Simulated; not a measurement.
## EuAg4Sb2: the Hubbard U worked by hand

What arithmetic lies between the response of the shell of EuAg4Sb2 and its U?

Program: an electronic-structure code. Level of theory: PBE, U by linear response; plane waves, U on orthogonalised atomic orbitals unless named otherwise, collinear spin, no spin–orbit coupling. Results are calculated unless marked as measured.

### 1. Starting point

The structure is trigonal, space group R-3m (No. 166). Conventional cell: a = 4.724 Å, b = 4.724 Å, c = 24.689 Å, α = 90.00°, β = 90.00°, γ = 120.00°. Eu has 6 Sb at 3.32 Å and 8 Ag at 3.50 to 3.69 Å nearest. Nearest to Ag lie 4 Sb at 2.82 to 3.16 Å and 9 Ag at 2.91 to 3.53 Å and 1 Eu at 3.50 Å. Nearest to Ag lie 3 Sb at 2.79 Å and 7 Ag at 2.91 to 3.53 Å and 3 Eu at 3.69 Å. Nearest to Sb lie 7 Ag at 2.79 to 3.16 Å and 3 Eu at 3.32 Å. Farther neighbours are not listed.

### 2. The response run

Contents of input.yaml:

```yaml
crystal:
  lattice:
    - [2.36195, 1.363672468, 8.229666667]
    - [-2.36195, 1.363672468, 8.229666667]
    - [0.0, -2.727344937, 8.229666667]
  atoms:
    - { symbol: Eu, position: [0.0, 0.0, 0.0], spin: 7.6 }
    - { symbol: Ag, position: [0.14196, 0.14196, 0.14196] }
    - { symbol: Ag, position: [0.85804, 0.85804, 0.85804] }
    - { symbol: Ag, position: [0.43411, 0.43411, 0.43411] }
    - { symbol: Ag, position: [0.56589, 0.56589, 0.56589] }
    - { symbol: Sb, position: [0.25634, 0.25634, 0.25634] }
    - { symbol: Sb, position: [0.74366, 0.74366, 0.74366] }
magnetization:
  spin_polarized: true
kpoints:
  mp_grid: { grid: [8, 8, 8] }
hamiltonian:
  xc: pbe
  hubbard:
    sites: [{ species: Eu, l: f, u_eff: linear-response }]
    projectors: ortho-atomic
    lr: { qmesh: [2, 2, 2] }
scf:
  occupations: { method: fermi_dirac, width: 0.1 }
output:
  eigenvalues: true
```

Started as:

```console
$ dft run input.yaml --threads 4 --pin off --max-ram 14336MiB --backend cpu --events-out ev --progress --plain --runs-dir out
```

Numbers of over 12 decimals in the logs are rounded to 6 here.

The log of the run:

```text
[...]
k-point 1 ↑: bands = [... 58 lower, 11.3076, 11.3233, 12.3631, 13.0165, 13.1371, 13.7741, 13.9530, 14.7796, ... 13 higher]
  k-point 2 ↑: bands = [... 58 lower, 11.2970, 11.3094, 11.5089, 11.9047, 12.5627, 13.1019, 13.4771, 14.6391, ... 13 higher]
  k-point 64 ↓: bands = [... 58 lower, 14.3227, 14.8860, 16.2548, 16.2548, 16.6370, 17.3148, 17.3148, 17.5902, ... 13 higher]
Occupation matrices written to <dir>
[key lines of the parts left out:]
SCF converged after 15 iterations
Magnetization: 7.0491 μB (65.0246 up, 57.9754 down)
Free energy (F): -52099.587313 eV
Fermi energy:    13.870795 eV
```

The job ended after 16 min (4 threads of Arm Neoverse V1, shared host; peak memory 6.1 GiB).

The cell holds one Eu shell, so at each wavevector the bare response χ₀ and the screened one χ are single numbers (electrons per eV of shift):

| q (fractions) | weight | χ₀ | χ |
| --- | --- | --- | --- |
| 0 0 0 | 0.125 | -0.5703 | -0.1172 |
| 0 0 -0.5 | 0.375 | -1.059 | -0.1229 |
| 0 -0.5 -0.5 | 0.375 | -1.061 | -0.1227 |
| -0.5 -0.5 -0.5 | 0.125 | -1.059 | -0.1196 |

### 3. U from the wavevectors

In the supercell that the mesh stands for, the matrices χ₀ and χ are diagonal in q. The on-site element of χ₀⁻¹ − χ⁻¹ is then the weighted mean of 1/χ₀(q) − 1/χ(q):

| q | 1/χ₀ | 1/χ | difference (eV) | × weight |
| --- | --- | --- | --- | --- |
| 0 0 0 | -1.753 | -8.532 | 6.779 | 0.847 |
| 0 0 -0.5 | -0.944 | -8.137 | 7.192 | 2.697 |
| 0 -0.5 -0.5 | -0.943 | -8.150 | 7.207 | 2.703 |
| -0.5 -0.5 -0.5 | -0.944 | -8.361 | 7.417 | 0.927 |

The sum is U = 7.17 eV.

### 4. Results

```json
{
  "U by hand": "7.17 eV",
  "the program's plain matrix element": "7.17 eV",
  "the U that it reports": "7.20 eV"
}
```

The hand sum gives 7.17 eV against the program's plain element of 7.17 eV; it reports 7.20 eV, after a correction for the finite mesh. The point q = 0 alone, where all images are shifted together, would give 6.78 eV. Inverting the averaged responses instead, 1/⟨χ₀⟩ − 1/⟨χ⟩ = 7.22 eV, leaves out how a shift on one site moves its neighbours. U belongs to the state on which the response was measured and to the projectors (ortho-atomic); the state printed in the log is the closing SCF at the computed U.

[Logs and program files are shortened in this print: banners, set-up blocks, solver, clock and traceback lines can be left out without a mark of their own.]

[Logs are printed without paths, hosts, clocks, repeated set-up lines and the standing remarks that a program may print on its own settings, such as how far it seeks lower states.]

[Hosts, paths, dates, database ids (printed as entryN), source tags and the programs' standing remarks are cut or masked in the printed files.]

[Where a cell is said to come from a database of computed structures, the database is the Materials Project.]
